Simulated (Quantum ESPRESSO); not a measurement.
# FeCo (Wairauite): magnetism against a distortion at fixed volume

Wanted: the trend of the moments of FeCo (Wairauite) with a distortion at fixed volume.

Main program and level: Quantum ESPRESSO 7.5; PBE; plane waves with SPMS 1.0 PBE potentials, no spin-orbit coupling.

## Step 1: Starting point

Symmetry: Pm-3m, No. 221, cubic system. The conventional cell has a = 2.857 Å, b = 2.857 Å, c = 2.857 Å, α = 90.00°, β = 90.00°, γ = 90.00°. Nearest to Fe lie 8 Co at 2.47 Å. Co has 8 Fe at 2.47 Å nearest. Farther neighbours are not listed.

Structure file:

```cif
data_structure
_symmetry_space_group_name_H-M 'P 1'
_symmetry_Int_Tables_number 1
_cell_length_a 2.8570
_cell_length_b 2.8570
_cell_length_c 2.8570
_cell_angle_alpha 90.000
_cell_angle_beta 90.000
_cell_angle_gamma 90.000
_cell_volume 23.32
loop_
_atom_site_label
_atom_site_type_symbol
_atom_site_fract_x
_atom_site_fract_y
_atom_site_fract_z
_atom_site_occupancy
Fe1 Fe 0.50000 0.50000 0.50000 1
Co2 Co 0.00000 0.00000 0.00000 1
```

The cell comes from the Crystallography Open Database.

The settings of this session are cheaper than careful work needs (see the inputs), so it shows what such settings give, not the properties of the crystal.

## Step 2: Factor along z 0.92, ferro ++

Lengths along Cartesian z scale by the factor and those normal to it by its inverse root. Atoms keep their fractional places. Seeded atoms are those given a starting moment.

Input file pw.in:

```
&CONTROL
  calculation = 'scf'
  prefix = 'pwscf'
  outdir = './tmp'
  pseudo_dir = './pseudo'
  disk_io = 'nowf'
  tprnfor = .true.
  tstress = .true.
/
&SYSTEM
  ibrav = 0
  celldm(1) = 8
  nat = 2
  ntyp = 2
  ecutwfc = 70
  nbnd = 26
  occupations = 'smearing'
  smearing = 'fd'
  degauss = 0.02204959
  nspin = 2
  starting_magnetization(1) = 0.175
  starting_magnetization(2) = 0.1176
/
&ELECTRONS
  conv_thr = 4d-09
  electron_maxstep = 150
  mixing_beta = 0.3
/
ATOMIC_SPECIES
Fe     55.8450 26_Fe_16_2.0_2.5_pbe_n_v1.0.upf
Co     58.9332 27_Co_17_1.6_2.2_pbe_n_v1.0.upf
CELL_PARAMETERS alat
   0.7035989890152    0.0000000000000    0.0000000000000
   0.0000000000000    0.7035989890152    0.0000000000000
   0.0000000000000    0.0000000000000    0.6208789668764
ATOMIC_POSITIONS crystal
Fe      0.5000000000    0.5000000000    0.5000000000
Co      0.0000000000    0.0000000000    0.0000000000
K_POINTS automatic
10 10 10 0 0 0
```

On the command line:

```bash
$ OMP_NUM_THREADS=1 mpirun -n 2 pw.x -nk 2 -in pw.in > pw.out
```

The program printed:

```text
Program PWSCF v.7.5 starts

     Message from routine setup:
     using ibrav=0 with symmetry is DISCOURAGED, use correct ibrav instead

     K-points division:     npool     =       2
     Subspace diagonalization in iterative solution of the eigenvalue problem:

     bravais-lattice index     =            0
     lattice parameter (alat)  =       8.0000  a.u.
     unit-cell volume          =     157.3719 (a.u.)^3
     number of atoms/cell      =            2
     number of atomic types    =            2
     number of electrons       =        33.00
     number of Kohn-Sham states=           26
     kinetic-energy cutoff     =      70.0000  Ry
     charge density cutoff     =     280.0000  Ry
     scf convergence threshold =      4.0E-09
     mixing beta               =       0.3000
     number of iterations used =            8  plain     mixing
     Exchange-correlation= PBE
                           (   1   4   3   4   0   0   0)

     celldm(1)=   8.000000  celldm(2)=   0.000000  celldm(3)=   0.000000
     celldm(4)=   0.000000  celldm(5)=   0.000000  celldm(6)=   0.000000

     crystal axes: (cart. coord. in units of alat)
               a(1) = (   0.703599   0.000000   0.000000 )
               a(2) = (   0.000000   0.703599   0.000000 )
               a(3) = (   0.000000   0.000000   0.620879 )

     reciprocal axes: (cart. coord. in units 2 pi/alat)
               b(1) = (  1.421264  0.000000  0.000000 )
               b(2) = (  0.000000  1.421264  0.000000 )
               b(3) = (  0.000000  0.000000  1.610620 )

     PseudoPot. # 1 for Fe read from file:
     26_Fe_16_2.0_2.5_pbe_n_v1.0.upf
     Pseudo is Norm-conserving + core correction, Zval = 16.0

     PseudoPot. # 2 for Co read from file:
     27_Co_17_1.6_2.2_pbe_n_v1.0.upf
     Pseudo is Norm-conserving + core correction, Zval = 17.0

     atomic species   valence    mass     pseudopotential
     Fe               16.00    55.84500     Fe( 1.00)
     Co               17.00    58.93320     Co( 1.00)

     Starting magnetic structure
     atomic species   magnetization
     Fe              0.175
     Co              0.118

     16 Sym. Ops., with inversion, found

   Cartesian axes

     site n.     atom                  positions (alat units)
         1        Fe     tau(   1) = (   0.3517995   0.3517995   0.3104395  )
         2        Co     tau(   2) = (   0.0000000   0.0000000   0.0000000  )

     number of k points=   126  Fermi-Dirac smearing, width (Ry)=  0.0220

     Number of k-points >= 100: set verbosity='high' to print them.

     Dense  grid:    12331 G-vectors     FFT dimensions: (  30,  30,  27)

     Generating pointlists ...
     new r_m :   0.2419 (alat units)  1.9352 (a.u.) for type    1
     new r_m :   0.2419 (alat units)  1.9352 (a.u.) for type    2

     Initial potential from superposition of free atoms

     starting charge      32.9993, renormalised to      33.0000
     Starting wfcs are   20 randomized atomic wfcs +    6 random wfcs

     Self-consistent Calculation

     iteration #  1     ecut=    70.00 Ry     beta= 0.30
     Davidson diagonalization with overlap
     ethr =  1.00E-02,  avg # of iterations =  3.7

     Threshold (ethr) on eigenvalues was too large:
     Diagonalizing with lowered threshold

     Davidson diagonalization with overlap
     ethr =  3.49E-04,  avg # of iterations =  1.3

     total energy              =    -517.48539688 Ry
     estimated scf accuracy    <       0.11534785 Ry

     total magnetization       =     3.95 Bohr mag/cell
     absolute magnetization    =     3.98 Bohr mag/cell

     iteration #  2     ecut=    70.00 Ry     beta= 0.30
     Davidson diagonalization with overlap
     ethr =  3.50E-04,  avg # of iterations =  1.2

     total energy              =    -517.45574121 Ry
     estimated scf accuracy    <       0.96501487 Ry

     total magnetization       =     3.88 Bohr mag/cell
     absolute magnetization    =     3.94 Bohr mag/cell

     [... further iterations left out ...]

     iteration # 12     ecut=    70.00 Ry     beta= 0.30
     Davidson diagonalization with overlap
     ethr =  6.10E-10,  avg # of iterations =  1.0

     total energy              =    -517.53359552 Ry
     estimated scf accuracy    <       0.00000001 Ry

     total magnetization       =     4.18 Bohr mag/cell
     absolute magnetization    =     4.44 Bohr mag/cell

     iteration # 13     ecut=    70.00 Ry     beta= 0.30
     Davidson diagonalization with overlap
     ethr =  3.86E-11,  avg # of iterations =  1.5

     Magnetic moment per site  (integrated on atomic sphere of radius R)
     atom   1 (R=0.242)  charge= 14.3935  magn=  2.6644
     atom   2 (R=0.242)  charge= 15.5821  magn=  1.6137

     End of self-consistent calculation

     Number of k-points >= 100: set verbosity='high' to print the bands.

     the Fermi energy is    19.4662 ev

!    total energy              =    -517.53359552 Ry
     estimated scf accuracy    <          2.4E-09 Ry
     smearing contrib. (-TS)   =      -0.04671772 Ry
     internal energy E=F+TS    =    -517.48687780 Ry

     The total energy is F=E-TS. E is the sum of the following terms:
     one-electron contribution =    -184.75864662 Ry
     hartree contribution      =     111.99544821 Ry
     xc contribution           =     -77.69372113 Ry
     ewald contribution        =    -367.02995826 Ry

     total magnetization       =     4.18 Bohr mag/cell
     absolute magnetization    =     4.44 Bohr mag/cell

     convergence has been achieved in  13 iterations

     Forces acting on atoms (cartesian axes, Ry/au):

     atom    1 type  1   force =     0.00000000    0.00000000    0.00000000
     atom    2 type  2   force =     0.00000000    0.00000000    0.00000000

     Total force =     0.000000     Total SCF correction =     0.000000

     Computing stress (Cartesian axis) and pressure

          total   stress  (Ry/bohr**3)                   (kbar)     P=      -16.43
  -0.00036818   0.00000000   0.00000000          -54.16        0.00        0.00
   0.00000000  -0.00036818   0.00000000            0.00      -54.16        0.00
   0.00000000   0.00000000   0.00040123            0.00        0.00       59.02

=------------------------------------------------------------------------------=
   JOB DONE.
=------------------------------------------------------------------------------=
```

Run time: 64 s. Hardware: 2 MPI ranks of Arm Neoverse V2, shared host; peak memory 0.27 GiB.

Spin moment in the atom's sphere by atom:

| atom | spin moment in the atom's sphere (μB) |
| --- | --- |
| Fe1 | 2.66 |
| Co2 | 1.61 |

This step gave:

```yaml
smearing_term_ts: 0.6356 eV
pressure: -1.643 GPa
magnetization: 4.18 μB
absolute_magnetization: 4.436 μB
final_state: ferromagnetic
```

## Step 3: Factor along z 0.92, antiferro q=(0,1/2,1/2) +-+-

The wavevector q is in fractions of the reciprocal vectors of the crystal's primitive cell, as the cells of these inputs are built from it; moments change sign between cells as cos(2π q·R).

Input file pw.in:

```
&CONTROL
  calculation = 'scf'
  prefix = 'pwscf'
  outdir = './tmp'
  pseudo_dir = './pseudo'
  disk_io = 'nowf'
  tprnfor = .true.
  tstress = .true.
/
&SYSTEM
  ibrav = 0
  celldm(1) = 8
  nat = 4
  ntyp = 4
  ecutwfc = 70
  nbnd = 43
  occupations = 'smearing'
  smearing = 'fd'
  degauss = 0.02204959
  nspin = 2
  starting_magnetization(1) = 0.175
  starting_magnetization(2) = -0.175
  starting_magnetization(3) = 0.1176
  starting_magnetization(4) = -0.1176
/
&ELECTRONS
  conv_thr = 8d-09
  electron_maxstep = 150
  mixing_beta = 0.3
/
ATOMIC_SPECIES
Fe1    55.8450 26_Fe_16_2.0_2.5_pbe_n_v1.0.upf
Fe2    55.8450 26_Fe_16_2.0_2.5_pbe_n_v1.0.upf
Co1    58.9332 27_Co_17_1.6_2.2_pbe_n_v1.0.upf
Co2    58.9332 27_Co_17_1.6_2.2_pbe_n_v1.0.upf
CELL_PARAMETERS alat
   0.7035989890152    0.0000000000000    0.0000000000000
   0.0000000000000    1.4071979780281    0.0000000000000
   0.0000000000000    0.7035989890152    0.6208789668764
ATOMIC_POSITIONS crystal
Fe1     0.5000000000    0.0000000000    0.5000000000
Fe2     0.5000000000    0.5000000000    0.5000000000
Co1     0.0000000000    0.0000000000    0.0000000000
Co2     0.0000000000    0.5000000000    0.0000000000
K_POINTS automatic
10 5 10 0 0 0
```

The program printed:

```text
     [... lines left out ...]
Program PWSCF v.7.5 starts
     [... lines left out ...]
     number of atoms/cell      =            4
     [... lines left out ...]
     number of electrons       =        66.00
     number of Kohn-Sham states=           43
     kinetic-energy cutoff     =      70.0000  Ry
     charge density cutoff     =     280.0000  Ry
     scf convergence threshold =      8.0E-09
     [... lines left out ...]
      4 Sym. Ops., with inversion, found
     [... lines left out ...]
     number of k points=   156  Fermi-Dirac smearing, width (Ry)=  0.0220
     [... lines left out ...]
     iteration # 25     ecut=    70.00 Ry     beta= 0.30
     [... lines left out ...]
     Magnetic moment per site  (integrated on atomic sphere of radius R)
     atom   1 (R=0.242)  charge= 14.3761  magn=  2.4640
     atom   2 (R=0.242)  charge= 14.3762  magn= -2.4639
     atom   3 (R=0.242)  charge= 15.6059  magn=  0.0037
     atom   4 (R=0.242)  charge= 15.6059  magn= -0.0032
     [... lines left out ...]
     the Fermi energy is    19.3936 ev
!    total energy              =   -1035.02627400 Ry
     estimated scf accuracy    <          6.0E-09 Ry
     smearing contrib. (-TS)   =      -0.14482641 Ry
     [... lines left out ...]
     total magnetization       =     0.00 Bohr mag/cell
     absolute magnetization    =     5.46 Bohr mag/cell
     convergence has been achieved in  25 iterations
     [... lines left out ...]
     Total force =     0.000000     Total SCF correction =     0.000000
     [... lines left out ...]
          total   stress  (Ry/bohr**3)                   (kbar)     P=      -58.66
     [... lines left out ...]
```

Run time: 12 min. Hardware: 2 MPI ranks; peak memory 0.79 GiB.

Spin moment in the atom's sphere by atom:

| atom | spin moment in the atom's sphere (μB) |
| --- | --- |
| Fe1 | 2.46 |
| Fe2 | -2.46 |
| Co3 | 0.00 |
| Co4 | 0.00 |

This step gave:

* smearing term TS: 1.970 eV
* pressure: -5.866 GPa
* magnetization: 0 μB
* absolute magnetization: 5.465 μB
* final state: antiferromagnetic

The typed signs were not kept.

## Step 4: Factor along z 0.92, no spin polarisation

Input file pw.in:

```
&CONTROL
  calculation = 'scf'
  prefix = 'pwscf'
  outdir = './tmp'
  pseudo_dir = './pseudo'
  disk_io = 'nowf'
  tprnfor = .true.
  tstress = .true.
/
&SYSTEM
  ibrav = 0
  celldm(1) = 8
  nat = 2
  ntyp = 2
  ecutwfc = 70
  nbnd = 24
  occupations = 'smearing'
  smearing = 'fd'
  degauss = 0.02204959
/
&ELECTRONS
  conv_thr = 4d-09
  electron_maxstep = 150
  mixing_beta = 0.3
/
ATOMIC_SPECIES
Fe     55.8450 26_Fe_16_2.0_2.5_pbe_n_v1.0.upf
Co     58.9332 27_Co_17_1.6_2.2_pbe_n_v1.0.upf
CELL_PARAMETERS alat
   0.7035989890152    0.0000000000000    0.0000000000000
   0.0000000000000    0.7035989890152    0.0000000000000
   0.0000000000000    0.0000000000000    0.6208789668764
ATOMIC_POSITIONS crystal
Fe      0.5000000000    0.5000000000    0.5000000000
Co      0.0000000000    0.0000000000    0.0000000000
K_POINTS automatic
10 10 10 0 0 0
```

The program printed:

```text
     [... lines left out ...]
Program PWSCF v.7.5 starts
     [... lines left out ...]
     number of atoms/cell      =            2
     [... lines left out ...]
     number of electrons       =        33.00
     number of Kohn-Sham states=           24
     kinetic-energy cutoff     =      70.0000  Ry
     charge density cutoff     =     280.0000  Ry
     scf convergence threshold =      4.0E-09
     [... lines left out ...]
     16 Sym. Ops., with inversion, found
     [... lines left out ...]
     number of k points=   126  Fermi-Dirac smearing, width (Ry)=  0.0220
     [... lines left out ...]
     iteration #  9     ecut=    70.00 Ry     beta= 0.30
     [... lines left out ...]
     the Fermi energy is    19.1337 ev
!    total energy              =    -517.49057989 Ry
     estimated scf accuracy    <          2.0E-09 Ry
     smearing contrib. (-TS)   =      -0.10667962 Ry
     [... lines left out ...]
     convergence has been achieved in   9 iterations
     [... lines left out ...]
     Total force =     0.000000     Total SCF correction =     0.000000
     [... lines left out ...]
          total   stress  (Ry/bohr**3)                   (kbar)     P=     -149.13
     [... lines left out ...]
```

Elapsed: 22 s, on 2 MPI ranks; peak memory 0.18 GiB; 45 s of CPU time.

This step gave:

```
smearing term TS : 1.451 eV
pressure         : -14.91 GPa
final state      : non-magnetic (no spin polarisation)
```

## Step 5: Factor along z 1.04, no spin polarisation

pw.in, as its differences from that of step 4:

```diff
@@ -29,5 +29,5 @@
 CELL_PARAMETERS alat
-   0.7035989890152    0.0000000000000    0.0000000000000
-   0.0000000000000    0.7035989890152    0.0000000000000
-   0.0000000000000    0.0000000000000    0.6208789668764
+   0.6617629531111    0.0000000000000    0.0000000000000
+   0.0000000000000    0.6617629531111    0.0000000000000
+   0.0000000000000    0.0000000000000    0.7018631799473
 ATOMIC_POSITIONS crystal
```

The program printed:

```text
     [... lines left out ...]
Program PWSCF v.7.5 starts
     [... lines left out ...]
     number of atoms/cell      =            2
     [... lines left out ...]
     number of electrons       =        33.00
     number of Kohn-Sham states=           24
     kinetic-energy cutoff     =      70.0000  Ry
     charge density cutoff     =     280.0000  Ry
     scf convergence threshold =      4.0E-09
     [... lines left out ...]
     16 Sym. Ops., with inversion, found
     [... lines left out ...]
     number of k points=   126  Fermi-Dirac smearing, width (Ry)=  0.0220
     [... lines left out ...]
     iteration #  9     ecut=    70.00 Ry     beta= 0.30
     [... lines left out ...]
     the Fermi energy is    19.1473 ev
!    total energy              =    -517.48966833 Ry
     estimated scf accuracy    <          2.7E-09 Ry
     smearing contrib. (-TS)   =      -0.10960049 Ry
     [... lines left out ...]
     convergence has been achieved in   9 iterations
     [... lines left out ...]
     Total force =     0.000000     Total SCF correction =     0.000000
     [... lines left out ...]
          total   stress  (Ry/bohr**3)                   (kbar)     P=     -147.62
     [... lines left out ...]
```

Elapsed: 23 s, on 2 MPI ranks; peak memory 0.18 GiB.

Read from the output:

```yaml
smearing_term_ts: 1.491 eV
pressure: -14.76 GPa
final_state: non-magnetic (no spin polarisation)
```

## Step 6: The series

The runs not shown differ from these in the moved quantity alone.

States, by row:

| tetragonal | ferro ++ | antiferro q=(0,1/2,1/2) +-+- | no spin polarisation |
| --- | --- | --- | --- |
| 0.92 | ferromagnetic | antiferromagnetic | non-magnetic |
| 0.96 | ferromagnetic | - | non-magnetic |
| 1 | ferromagnetic | antiferromagnetic | non-magnetic |
| 1.04 | ferromagnetic | - | non-magnetic |
| 1.08 | ferromagnetic | - | - |

The largest site moment by tetragonal:

| tetragonal (factor) | ferro ++ (μB) | antiferro q=(0,1/2,1/2) +-+- (μB) |
| --- | --- | --- |
| 0.9200 | 2.66 | 2.46 |
| 0.9600 | 2.70 | - |
| 1.0000 | 2.71 | 2.53 |
| 1.0400 | 2.70 | - |
| 1.0800 | 2.68 | - |

The energy less that of the parallel start by tetragonal; values in meV a seeded atom:

| tetragonal (factor) | antiferro q=(0,1/2,1/2) +-+- | no spin polarisation |
| --- | --- | --- |
| 0.9200 | 139 | 293 |
| 0.9600 | - | 326 |
| 1.0000 | 177 | 340 |
| 1.0400 | - | 326 |
| 1.0800 | - | - |

Energy over the lowest against tetragonal; values in meV an atom:

| tetragonal (factor) | ferro ++ | antiferro q=(0,1/2,1/2) +-+- | no spin polarisation |
| --- | --- | --- | --- |
| 0.9200 | 33.3 | 172 | 326 |
| 0.9600 | 7.66 | - | 334 |
| 1.0000 | 0 | 177 | 340 |
| 1.0400 | 5.67 | - | 332 |
| 1.0800 | 17.9 | - | - |

## Step 7: Summary of results

| Item | Value |
| --- | --- |
| moment, parallel start | 2.66 to 2.71 μB |
| states met from these starts | antiferromagnetic and ferromagnetic |

In words: The moment of the parallel start goes from 2.66 μB at 0.92 to 2.68 μB at 1.08, by way of 2.71 μB. The net moment of the cell goes from 4.18 to 4.20 μB. The radius of the spheres follows the nearest distance, so part of the change of the site moments is the spheres'. Some or all runs of the second start lost their moments or typed signs, and their energies are those of the state reached. The largest moment of the start antiferro q=(0,1/2,1/2) +-+- lies between 2.46 and 2.53 μB. Dashes mark runs that did not finish or were not started for lack of time. The start antiferro q=(0,1/2,1/2) +-+- lies over the parallel one at every finished point, by 139 to 177 meV a seeded atom. Energies are free energies at an electronic temperature of 3480 K, which lowers moments and differences where the moments are itinerant.

[Logs and program files are shortened in this print: banners, set-up blocks, solver, clock and traceback lines can be left out without a mark of their own.]

[Logs are printed without paths, hosts, clocks, repeated set-up lines and the standing remarks that a program may print on its own settings, such as how far it seeks lower states.]

[Hosts, paths, dates, database ids (printed as entryN), source tags and the programs' standing remarks are cut or masked in the printed files.]

[Where a cell is said to come from a database of computed structures, the database is the Materials Project.]
